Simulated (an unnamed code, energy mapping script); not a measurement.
# CrSBr: energy mapping under PBE+U with a computed U, part 2 of 3

Wanted: the magnetic order of CrSBr, its couplings and an estimate of its ordering temperature, by PBE+U with a computed U.

PBE with U on Cr d by linear response, ortho-atomic projectors; plane waves, U on orthogonalised atomic orbitals unless named otherwise, collinear spin, no spin–orbit coupling.

So far. Step 4 (Order 1: parallel, cell A of 12 atoms): The run ends ferromagnetic.

### 5. Run 2 (compensated +−+−; cell A, 12 atoms)

Level of this step: PBE with U = 3.99 eV on Cr d, ortho-atomic projectors (unnamed code).

This order reverses 2 of the 2 neighbours at 3.54 Å, 2 of the 4 neighbours at 3.60 Å and 0 of the 2 neighbours at 4.75 Å, counted for an average magnetic atom.

Contents of input.yaml:

```yaml
crystal:
  lattice:
    - [0.0, 4.75547185, 0.0]
    - [7.08091228, 0.0, 0.0]
    - [-3.54045614, 0.0, -8.39404235]
  atoms:
    - { symbol: Cr, position: [0.0, 0.8106283, 0.1212566], spin: 3.0 }
    - { symbol: Cr, position: [0.0, 0.3106283, 0.1212566], spin: -3.0 }
    - { symbol: Cr, position: [0.5, 0.9393717, 0.8787434], spin: 3.0 }
    - { symbol: Cr, position: [0.5, 0.4393717, 0.8787434], spin: -3.0 }
    - { symbol: S, position: [0.5, 0.785249285, 0.07049857] }
    - { symbol: S, position: [0.5, 0.285249285, 0.07049857] }
    - { symbol: S, position: [0.0, 0.964750715, 0.92950143] }
    - { symbol: S, position: [0.0, 0.464750715, 0.92950143] }
    - { symbol: Br, position: [0.0, 0.66702107, 0.33404214] }
    - { symbol: Br, position: [0.0, 0.16702107, 0.33404214] }
    - { symbol: Br, position: [0.5, 0.08297893, 0.66595786] }
    - { symbol: Br, position: [0.5, 0.58297893, 0.66595786] }
magnetization:
  spin_polarized: true
kpoints:
  mp_grid: { grid: [6, 4, 4] }
hamiltonian:
  xc: pbe
  hubbard:
    sites:
      - { species: Cr, l: d, u_eff: 3.99 }
      - { site: 0, l: d, u_eff: 3.99, starting_ns: [{ spin: up, occupation_matrix: cr1_major }, { spin: down, occupation_matrix: cr1_minor }] }
      - { site: 1, l: d, u_eff: 3.99, starting_ns: [{ spin: up, occupation_matrix: cr1_minor }, { spin: down, occupation_matrix: cr1_major }] }
      - { site: 2, l: d, u_eff: 3.99, starting_ns: [{ spin: up, occupation_matrix: cr2_major }, { spin: down, occupation_matrix: cr2_minor }] }
      - { site: 3, l: d, u_eff: 3.99, starting_ns: [{ spin: up, occupation_matrix: cr2_minor }, { spin: down, occupation_matrix: cr2_major }] }
    projectors: ortho-atomic
    occupation_matrices:
      cr1_major:
        matrix:
          - [0.865, 0.0, 0.0, -0.211, 0.0]
          - [0.0, 0.546, 0.0, 0.0, 0.0]
          - [0.0, 0.0, 0.982, 0.0, 0.0]
          - [-0.211, 0.0, 0.0, 0.628, 0.0]
          - [0.0, 0.0, 0.0, 0.0, 0.988]
      cr1_minor:
        matrix:
          - [0.098, 0.0, 0.0, 0.075, 0.0]
          - [0.0, 0.246, 0.0, 0.0, 0.0]
          - [0.0, 0.0, 0.057, 0.0, 0.0]
          - [0.075, 0.0, 0.0, 0.195, 0.0]
          - [0.0, 0.0, 0.0, 0.0, 0.057]
      cr2_major:
        matrix:
          - [0.865, 0.0, 0.0, -0.211, 0.0]
          - [0.0, 0.546, 0.0, 0.0, 0.0]
          - [0.0, 0.0, 0.982, 0.0, 0.0]
          - [-0.211, 0.0, 0.0, 0.628, 0.0]
          - [0.0, 0.0, 0.0, 0.0, 0.988]
      cr2_minor:
        matrix:
          - [0.098, 0.0, 0.0, 0.075, 0.0]
          - [0.0, 0.246, 0.0, 0.0, 0.0]
          - [0.0, 0.0, 0.057, 0.0, 0.0]
          - [0.075, 0.0, 0.0, 0.195, 0.0]
          - [0.0, 0.0, 0.0, 0.0, 0.057]
scf:
  occupations: { method: fermi_dirac, width: 0.05 }
output:
  eigenvalues: true
```

Launch:

```sh
$ dft run input.yaml --threads 4 --pin off --max-ram 14336MiB --backend cpu --events-out ev --progress --plain --runs-dir out
```

Numbers of over 12 decimals in the logs are rounded to 6 here.

What it wrote:

```text
[...]
Crystal: 12 atoms, lattice volume = 282.653 Å³
Basis set: ecut = 420 eV, 5497 PW (Γ)
Bands: 72, of which v1, the nominal top of the filled ones, is band 54 counted from 1 (53 counted from 0)
Symmetry: 4 space group operations
[...]
k-points: 40 of 96
[...]
Starting moments: Σ|m| = 12 μB on 4 of 12 sites
[...]
SCF iter   1: F=—  HF=-28262.011153 eV  |F-HF|=—  |Δ(HF+E_count)|=         —  Δρ=4.75e-2 (↑4.75e-2 ↓4.75e-2)  dr2=1.15e2  dr2_m=1.28e0  M=0.000 μB ∫|m|=15.599 μB  β_m=1.00  ethr=3.10e-3  ⟨swp⟩=8.6  Hψ=13849  notcnv=0  defer=84
[...]
SCF iter  22: F=-28251.717480 eV  HF=-28251.717480 eV  |F-HF|=2.56e-9  |Δ(HF+E_count)|=   1.09e-8  Δρ=4.90e-7 (↑4.90e-7 ↓4.90e-7)  dr2=1.31e-8  dr2_m=1.29e-10  M=0.000 μB ∫|m|=14.542 μB  ethr=5.36e-11  ⟨swp⟩=1.1  Hψ=6376  notcnv=0
SCF 1 converged in 22 iterations: F = -28251.717480 eV  dr2 = 1.31e-8
[...]
SCF converged after 22 iterations
an eigenvalue changed by more than its tolerance at an iteration that met the thresholds in force, so the SCF went on 1 time: the last check found none over its tolerance
Magnetization: 0.0000 μB (54.0000 up, 54.0000 down)
Absolute magnetization: 14.5280 μB (∫|ρ↑−ρ↓|, with the PAW one-centre terms)
[...]
Per-site moments (μB) at R_I (Å): [(2.914014, 0.986946), (-2.914014, 0.986946), (2.914014, 0.986946), (-2.914014, 0.986946), (-0.090529, 0.986946), (0.090529, 0.986946), (-0.090529, 0.986946), (0.090529, 0.986946), (0.00341382, 1.037335), (-0.00341382, 1.037335), (0.00341382, 1.037335), (-0.00341382, 1.037335)]
Free energy (F): -28251.717480 eV
[...]
Internal energy: -28251.717413 eV  (E = F + TS)
E sigma→0 (E₀):  -28251.717446 eV
Entropy (-TS):   -0.000067 eV (-0.006 meV/atom)
Fermi energy:    5.347060 eV
[...]
--- Specified on-site occupations, and those of the state reported ---
  electrons in the specified blocks: 18.6480 specified, 18.6261 found
[...]
--- Band table (eV; the first three rows and the last of 80) ---
  k-point 0 ↑: bands = [... 50 lower, 4.1310, 4.4240, 4.9479, 5.0044, 5.7545, 5.8138, 7.1941, 7.2771, ... 14 higher]
  k-point 1 ↑: bands = [... 50 lower, 4.2096, 4.2626, 4.9097, 4.9420, 5.7440, 5.7927, 7.2164, 7.2733, ... 14 higher]
  k-point 2 ↑: bands = [... 50 lower, 4.1256, 4.4096, 4.8549, 4.8699, 5.7325, 5.7770, 7.2532, 7.2549, ... 14 higher]
  k-point 39 ↓: bands = [... 50 lower, 4.1326, 4.1326, 4.2674, 4.2674, 6.7309, 6.7309, 7.9861, 7.9861, ... 14 higher]
Occupation matrices written to <dir>
```

The job ended after 39 s (4 threads of Arm Neoverse V1, shared host; peak memory 1.8 GiB).

Spin moment in the sphere by atom:

```csv
atom,spin moment in the sphere (μB)
Cr1,2.91
Cr2,-2.91
Cr3,2.91
Cr4,-2.91
S5,-0.09
S6,0.09
S7,-0.09
S8,0.09
Br9,0.00
Br10,0.00
Br11,0.00
Br12,0.00
```

The run ends antiferromagnetic, 61.40 meV a magnetic atom above the parallel order of its cell.

### 6. Uncompensated +++− start in cell A (12 atoms)

This order reverses 1 of the 2 neighbours at 3.54 Å, 2 of the 4 neighbours at 3.60 Å and 0 of the 2 neighbours at 4.75 Å, counted for an average magnetic atom.

Changes to input.yaml since step 5:

```diff
@@ -7,3 +7,3 @@
     - { symbol: Cr, position: [0.0, 0.8106283, 0.1212566], spin: 3.0 }
-    - { symbol: Cr, position: [0.0, 0.3106283, 0.1212566], spin: -3.0 }
+    - { symbol: Cr, position: [0.0, 0.3106283, 0.1212566], spin: 3.0 }
     - { symbol: Cr, position: [0.5, 0.9393717, 0.8787434], spin: 3.0 }
@@ -28,3 +28,3 @@
       - { site: 0, l: d, u_eff: 3.99, starting_ns: [{ spin: up, occupation_matrix: cr1_major }, { spin: down, occupation_matrix: cr1_minor }] }
-      - { site: 1, l: d, u_eff: 3.99, starting_ns: [{ spin: up, occupation_matrix: cr1_minor }, { spin: down, occupation_matrix: cr1_major }] }
+      - { site: 1, l: d, u_eff: 3.99, starting_ns: [{ spin: up, occupation_matrix: cr1_major }, { spin: down, occupation_matrix: cr1_minor }] }
       - { site: 2, l: d, u_eff: 3.99, starting_ns: [{ spin: up, occupation_matrix: cr2_major }, { spin: down, occupation_matrix: cr2_minor }] }
```

What it wrote:

```text
[...]
Crystal: 12 atoms, lattice volume = 282.653 Å³
Basis set: ecut = 420 eV, 5497 PW (Γ)
Bands: 72, of which v1, the nominal top of the filled ones, is band 54 counted from 1 (53 counted from 0)
Symmetry: 4 space group operations
[...]
k-points: 28 of 96 (time reversal used)
[...]
Starting moments: Σ|m| = 12 μB on 4 of 12 sites
[...]
k-point 0 ↑: bands = [... 50 lower, 3.7245, 4.1070, 4.3136, 4.4448, 4.4488, 4.9536, 5.0949, 5.7543, ... 14 higher]
  k-point 1 ↑: bands = [... 50 lower, 3.6553, 4.1038, 4.2456, 4.3946, 4.5021, 4.9097, 5.0350, 5.7323, ... 14 higher]
  k-point 2 ↑: bands = [... 50 lower, 3.6227, 3.9831, 4.1005, 4.4036, 4.6434, 4.8644, 4.9406, 5.7070, ... 14 higher]
  k-point 27 ↓: bands = [... 50 lower, 4.2312, 6.6777, 7.9591, 8.6550, 8.6696, 8.7816, 8.9577, 8.9627, ... 14 higher]
Occupation matrices written to <dir>
[key lines of the parts left out:]
SCF converged after 21 iterations
Magnetization: 5.9999 μB (57.0000 up, 51.0000 down)
Free energy (F): -28251.777968 eV
Fermi energy:    5.365490 eV
```

Wall time 61 s (4 threads); peak memory 1.3 GiB; 4 min of CPU time.

The run ends ferrimagnetic, 46.28 meV a magnetic atom above the parallel order of its cell.

### 7. Order 4: parallel, cell B of 6 atoms

A new cell needs its own zero of energy.

Contents of input.yaml:

```yaml
crystal:
  lattice:
    - [3.54045614, 0.0, 0.0]
    - [0.0, 4.75547185, 0.0]
    - [0.0, 0.0, 8.39404235]
  atoms:
    - { symbol: Cr, position: [0.5, 0.0, 0.8787434], spin: 3.0 }
    - { symbol: Cr, position: [0.0, 0.5, 0.1212566], spin: 3.0 }
    - { symbol: S, position: [0.5, 0.5, 0.92950143] }
    - { symbol: S, position: [0.0, 0.0, 0.07049857] }
    - { symbol: Br, position: [0.0, 0.0, 0.66595786] }
    - { symbol: Br, position: [0.5, 0.5, 0.33404214] }
magnetization:
  spin_polarized: true
kpoints:
  mp_grid: { grid: [7, 6, 3] }
hamiltonian:
  xc: pbe
  hubbard:
    sites:
      - { species: Cr, l: d, u_eff: 3.99 }
      - { site: 0, l: d, u_eff: 3.99, starting_ns: [{ spin: up, occupation_matrix: cr1_major }, { spin: down, occupation_matrix: cr1_minor }] }
      - { site: 1, l: d, u_eff: 3.99, starting_ns: [{ spin: up, occupation_matrix: cr2_major }, { spin: down, occupation_matrix: cr2_minor }] }
    projectors: ortho-atomic
    occupation_matrices:
      cr1_major:
        matrix:
          - [0.865, 0.0, 0.0, -0.211, 0.0]
          - [0.0, 0.546, 0.0, 0.0, 0.0]
          - [0.0, 0.0, 0.982, 0.0, 0.0]
          - [-0.211, 0.0, 0.0, 0.628, 0.0]
          - [0.0, 0.0, 0.0, 0.0, 0.988]
      cr1_minor:
        matrix:
          - [0.098, 0.0, 0.0, 0.075, 0.0]
          - [0.0, 0.246, 0.0, 0.0, 0.0]
          - [0.0, 0.0, 0.057, 0.0, 0.0]
          - [0.075, 0.0, 0.0, 0.195, 0.0]
          - [0.0, 0.0, 0.0, 0.0, 0.057]
      cr2_major:
        matrix:
          - [0.865, 0.0, 0.0, -0.211, 0.0]
          - [0.0, 0.546, 0.0, 0.0, 0.0]
          - [0.0, 0.0, 0.982, 0.0, 0.0]
          - [-0.211, 0.0, 0.0, 0.628, 0.0]
          - [0.0, 0.0, 0.0, 0.0, 0.988]
      cr2_minor:
        matrix:
          - [0.098, 0.0, 0.0, 0.075, 0.0]
          - [0.0, 0.246, 0.0, 0.0, 0.0]
          - [0.0, 0.0, 0.057, 0.0, 0.0]
          - [0.075, 0.0, 0.0, 0.195, 0.0]
          - [0.0, 0.0, 0.0, 0.0, 0.057]
scf:
  occupations: { method: fermi_dirac, width: 0.05 }
output:
  eigenvalues: true
```

What it wrote:

```text
[...]
Crystal: 6 atoms, lattice volume = 141.327 Å³
Basis set: ecut = 420 eV, 2721 PW (Γ)
Bands: 36, of which v1, the nominal top of the filled ones, is band 27 counted from 1 (26 counted from 0)
Symmetry: 8 space group operations
[...]
k-points: 32 of 126
[...]
Starting moments: Σ|m| = 6 μB on 2 of 6 sites
[...]
k-point 0 ↑: bands = [... 23 lower, 2.8985, 3.4884, 3.7427, 4.4343, 4.5761, 4.9505, 5.1449, 5.8261, ... 5 higher]
  k-point 1 ↑: bands = [... 23 lower, 3.1909, 3.5538, 3.5856, 4.1454, 4.7858, 4.8731, 5.0506, 5.6983, ... 5 higher]
  k-point 2 ↑: bands = [... 23 lower, 2.8561, 3.4984, 3.6331, 4.2210, 4.4213, 4.6490, 4.9042, 6.2062, ... 5 higher]
  k-point 31 ↓: bands = [... 23 lower, 3.8796, 8.7213, 8.7213, 9.1572, 9.1572, 9.3621, 9.3621, 9.7018, ... 5 higher]
Occupation matrices written to <dir>
[key lines of the parts left out:]
SCF converged after 18 iterations
Magnetization: 6.0000 μB (30.0000 up, 24.0000 down)
Free energy (F): -14125.981364 eV
Fermi energy:    5.375489 eV
```

Wall time 11 s (4 threads); peak memory 0.65 GiB; 42 s of CPU time.

The run ends ferromagnetic. For each magnetic atom its energy differs from the parallel run of the first cell by 0.11 meV, an error that one common reference would have brought in.

### 8. Compensated +− start in cell B (6 atoms)

This order reverses 0 of the 2 neighbours at 3.54 Å, 4 of the 4 neighbours at 3.60 Å and 0 of the 2 neighbours at 4.75 Å, counted for an average magnetic atom.

Changes to input.yaml since step 7:

```diff
@@ -7,3 +7,3 @@
     - { symbol: Cr, position: [0.5, 0.0, 0.8787434], spin: 3.0 }
-    - { symbol: Cr, position: [0.0, 0.5, 0.1212566], spin: 3.0 }
+    - { symbol: Cr, position: [0.0, 0.5, 0.1212566], spin: -3.0 }
     - { symbol: S, position: [0.5, 0.5, 0.92950143] }
@@ -22,3 +22,3 @@
       - { site: 0, l: d, u_eff: 3.99, starting_ns: [{ spin: up, occupation_matrix: cr1_major }, { spin: down, occupation_matrix: cr1_minor }] }
-      - { site: 1, l: d, u_eff: 3.99, starting_ns: [{ spin: up, occupation_matrix: cr2_major }, { spin: down, occupation_matrix: cr2_minor }] }
+      - { site: 1, l: d, u_eff: 3.99, starting_ns: [{ spin: up, occupation_matrix: cr2_minor }, { spin: down, occupation_matrix: cr2_major }] }
     projectors: ortho-atomic
```

What it wrote:

```text
[...]
Crystal: 6 atoms, lattice volume = 141.327 Å³
Basis set: ecut = 420 eV, 2721 PW (Γ)
Bands: 36, of which v1, the nominal top of the filled ones, is band 27 counted from 1 (26 counted from 0)
Symmetry: 4 space group operations
[...]
k-points: 32 of 126 (time reversal used)
[...]
Starting moments: Σ|m| = 6 μB on 2 of 6 sites
[...]
k-point 0 ↑: bands = [... 23 lower, 4.1377, 4.4736, 4.9645, 5.0482, 5.7687, 7.3552, 8.2638, 8.4409, ... 5 higher]
  k-point 1 ↑: bands = [... 23 lower, 4.1134, 4.3167, 4.9110, 4.9538, 5.7510, 7.3709, 8.2516, 8.5173, ... 5 higher]
  k-point 2 ↑: bands = [... 23 lower, 3.9805, 4.3315, 4.5191, 4.8725, 6.5359, 7.2838, 8.3221, 8.6470, ... 5 higher]
  k-point 31 ↓: bands = [... 23 lower, 3.4735, 3.7580, 3.7709, 4.0924, 6.9236, 7.8034, 9.1330, 9.1936, ... 5 higher]
Occupation matrices written to <dir>
[key lines of the parts left out:]
SCF converged after 23 iterations
Magnetization: -0.0000 μB (27.0000 up, 27.0000 down)
Free energy (F): -14125.856208 eV
Fermi energy:    5.358043 eV
```

The job ended after 23 s (4 threads; peak memory 0.6 GiB).

The run ends antiferromagnetic, 62.56 meV a magnetic atom above the parallel order of its cell.

### 9. Run 6 (parallel; cell C, 12 atoms)

The parallel order again, as the reference for this cell.

Contents of input.yaml:

```yaml
crystal:
  lattice:
    - [-3.54045614, 0.0, 0.0]
    - [0.0, -9.5109437, 0.0]
    - [0.0, 4.75547185, 8.39404235]
  atoms:
    - { symbol: Cr, position: [0.5, 0.9393717, 0.8787434], spin: 3.0 }
    - { symbol: Cr, position: [0.5, 0.4393717, 0.8787434], spin: 3.0 }
    - { symbol: Cr, position: [0.0, 0.3106283, 0.1212566], spin: 3.0 }
    - { symbol: Cr, position: [0.0, 0.8106283, 0.1212566], spin: 3.0 }
    - { symbol: S, position: [0.5, 0.714750715, 0.92950143] }
    - { symbol: S, position: [0.5, 0.214750715, 0.92950143] }
    - { symbol: S, position: [0.0, 0.535249285, 0.07049857] }
    - { symbol: S, position: [0.0, 0.035249285, 0.07049857] }
    - { symbol: Br, position: [0.0, 0.83297893, 0.66595786] }
    - { symbol: Br, position: [0.0, 0.33297893, 0.66595786] }
    - { symbol: Br, position: [0.5, 0.41702107, 0.33404214] }
    - { symbol: Br, position: [0.5, 0.91702107, 0.33404214] }
magnetization:
  spin_polarized: true
kpoints:
  mp_grid: { grid: [7, 3, 3] }
hamiltonian:
  xc: pbe
  hubbard:
    sites:
      - { species: Cr, l: d, u_eff: 3.99 }
      - { site: 0, l: d, u_eff: 3.99, starting_ns: [{ spin: up, occupation_matrix: cr1_major }, { spin: down, occupation_matrix: cr1_minor }] }
      - { site: 1, l: d, u_eff: 3.99, starting_ns: [{ spin: up, occupation_matrix: cr1_major }, { spin: down, occupation_matrix: cr1_minor }] }
      - { site: 2, l: d, u_eff: 3.99, starting_ns: [{ spin: up, occupation_matrix: cr2_major }, { spin: down, occupation_matrix: cr2_minor }] }
      - { site: 3, l: d, u_eff: 3.99, starting_ns: [{ spin: up, occupation_matrix: cr2_major }, { spin: down, occupation_matrix: cr2_minor }] }
    projectors: ortho-atomic
    occupation_matrices:
      cr1_major:
        matrix:
          - [0.865, 0.0, 0.0, -0.211, 0.0]
          - [0.0, 0.546, 0.0, 0.0, 0.0]
          - [0.0, 0.0, 0.982, 0.0, 0.0]
          - [-0.211, 0.0, 0.0, 0.628, 0.0]
          - [0.0, 0.0, 0.0, 0.0, 0.988]
      cr1_minor:
        matrix:
          - [0.098, 0.0, 0.0, 0.075, 0.0]
          - [0.0, 0.246, 0.0, 0.0, 0.0]
          - [0.0, 0.0, 0.057, 0.0, 0.0]
          - [0.075, 0.0, 0.0, 0.195, 0.0]
          - [0.0, 0.0, 0.0, 0.0, 0.057]
      cr2_major:
        matrix:
          - [0.865, 0.0, 0.0, -0.211, 0.0]
          - [0.0, 0.546, 0.0, 0.0, 0.0]
          - [0.0, 0.0, 0.982, 0.0, 0.0]
          - [-0.211, 0.0, 0.0, 0.628, 0.0]
          - [0.0, 0.0, 0.0, 0.0, 0.988]
      cr2_minor:
        matrix:
          - [0.098, 0.0, 0.0, 0.075, 0.0]
          - [0.0, 0.246, 0.0, 0.0, 0.0]
          - [0.0, 0.0, 0.057, 0.0, 0.0]
          - [0.075, 0.0, 0.0, 0.195, 0.0]
          - [0.0, 0.0, 0.0, 0.0, 0.057]
scf:
  occupations: { method: fermi_dirac, width: 0.05 }
output:
  eigenvalues: true
```

What it wrote:

```text
[...]
Crystal: 12 atoms, lattice volume = 282.653 Å³
Basis set: ecut = 420 eV, 5477 PW (Γ)
Bands: 72, of which v1, the nominal top of the filled ones, is band 54 counted from 1 (53 counted from 0)
Symmetry: 16 space group operations
[...]
k-points: 16 of 63
[...]
Starting moments: Σ|m| = 12 μB on 4 of 12 sites
[...]
k-point 0 ↑: bands = [... 50 lower, 3.7000, 3.7426, 4.4179, 4.4179, 4.4343, 4.5760, 4.5815, 4.5815, ... 14 higher]
  k-point 1 ↑: bands = [... 50 lower, 3.8306, 3.8306, 4.1454, 4.3785, 4.3785, 4.4175, 4.4175, 4.7858, ... 14 higher]
  k-point 2 ↑: bands = [... 50 lower, 3.6507, 3.8447, 4.0299, 4.1812, 4.2085, 4.2852, 4.7018, 4.7430, ... 14 higher]
  k-point 15 ↓: bands = [... 50 lower, 8.4303, 8.4367, 8.9244, 8.9498, 9.1187, 9.1628, 9.1850, 9.1962, ... 14 higher]
Occupation matrices written to <dir>
[key lines of the parts left out:]
SCF converged after 18 iterations
Magnetization: 12.0000 μB (60.0000 up, 48.0000 down)
Free energy (F): -28251.962742 eV
Fermi energy:    5.375554 eV
```

Elapsed: 25 s, on 4 threads; peak memory 1.2 GiB; 97 s of CPU time.

The run ends ferromagnetic. For each magnetic atom its energy differs from the parallel run of the first cell by 0.11 meV, an error that one common reference would have brought in.

### 10. Order 7: compensated +−+−, cell C of 12 atoms

This order reverses 0 of the 2 neighbours at 3.54 Å, 2 of the 4 neighbours at 3.60 Å and 2 of the 2 neighbours at 4.75 Å, counted for an average magnetic atom.

Changes to input.yaml since step 9:

```diff
@@ -7,5 +7,5 @@
     - { symbol: Cr, position: [0.5, 0.9393717, 0.8787434], spin: 3.0 }
-    - { symbol: Cr, position: [0.5, 0.4393717, 0.8787434], spin: 3.0 }
+    - { symbol: Cr, position: [0.5, 0.4393717, 0.8787434], spin: -3.0 }
     - { symbol: Cr, position: [0.0, 0.3106283, 0.1212566], spin: 3.0 }
-    - { symbol: Cr, position: [0.0, 0.8106283, 0.1212566], spin: 3.0 }
+    - { symbol: Cr, position: [0.0, 0.8106283, 0.1212566], spin: -3.0 }
     - { symbol: S, position: [0.5, 0.714750715, 0.92950143] }
@@ -28,5 +28,5 @@
       - { site: 0, l: d, u_eff: 3.99, starting_ns: [{ spin: up, occupation_matrix: cr1_major }, { spin: down, occupation_matrix: cr1_minor }] }
-      - { site: 1, l: d, u_eff: 3.99, starting_ns: [{ spin: up, occupation_matrix: cr1_major }, { spin: down, occupation_matrix: cr1_minor }] }
+      - { site: 1, l: d, u_eff: 3.99, starting_ns: [{ spin: up, occupation_matrix: cr1_minor }, { spin: down, occupation_matrix: cr1_major }] }
       - { site: 2, l: d, u_eff: 3.99, starting_ns: [{ spin: up, occupation_matrix: cr2_major }, { spin: down, occupation_matrix: cr2_minor }] }
-      - { site: 3, l: d, u_eff: 3.99, starting_ns: [{ spin: up, occupation_matrix: cr2_major }, { spin: down, occupation_matrix: cr2_minor }] }
+      - { site: 3, l: d, u_eff: 3.99, starting_ns: [{ spin: up, occupation_matrix: cr2_minor }, { spin: down, occupation_matrix: cr2_major }] }
     projectors: ortho-atomic
```

What it wrote:

```text
[...]
Crystal: 12 atoms, lattice volume = 282.653 Å³
Basis set: ecut = 420 eV, 5477 PW (Γ)
Bands: 72, of which v1, the nominal top of the filled ones, is band 54 counted from 1 (53 counted from 0)
Symmetry: 4 space group operations
[...]
k-points: 20 of 63
[...]
Starting moments: Σ|m| = 12 μB on 4 of 12 sites
[...]
k-point 0 ↑: bands = [... 50 lower, 4.5204, 4.6528, 4.9386, 4.9950, 6.4929, 6.5410, 7.2177, 7.3149, ... 14 higher]
  k-point 1 ↑: bands = [... 50 lower, 4.3233, 4.5204, 4.8815, 4.8973, 6.4705, 6.6110, 7.2529, 7.3045, ... 14 higher]
  k-point 2 ↑: bands = [... 50 lower, 4.5061, 4.6101, 4.7093, 4.8502, 6.4219, 7.1424, 7.2345, 7.3123, ... 14 higher]
  k-point 19 ↓: bands = [... 50 lower, 3.8540, 3.9552, 4.1925, 4.3430, 6.5768, 6.6893, 7.0251, 7.1072, ... 14 higher]
Occupation matrices written to <dir>
[key lines of the parts left out:]
SCF converged after 16 iterations
Magnetization: 0.0000 μB (54.0000 up, 54.0000 down)
Free energy (F): -28251.813994 eV
Fermi energy:    5.671065 eV
```

The job ended after 16 s (4 threads; peak memory 1.3 GiB; 63 s of CPU time).

The run ends antiferromagnetic, 37.15 meV a magnetic atom above the parallel order of its cell.

[end of part 2 of 3]

[Logs and program files are shortened in this print: banners, set-up blocks, solver, clock and traceback lines can be left out without a mark of their own.]

[Logs are printed without paths, hosts, clocks, repeated set-up lines and the standing remarks that a program may print on its own settings, such as how far it seeks lower states.]

[Hosts, paths, dates, database ids (printed as entryN), source tags and the programs' standing remarks are cut or masked in the printed files.]

[Where a cell is said to come from a database of computed structures, the database is the Materials Project.]
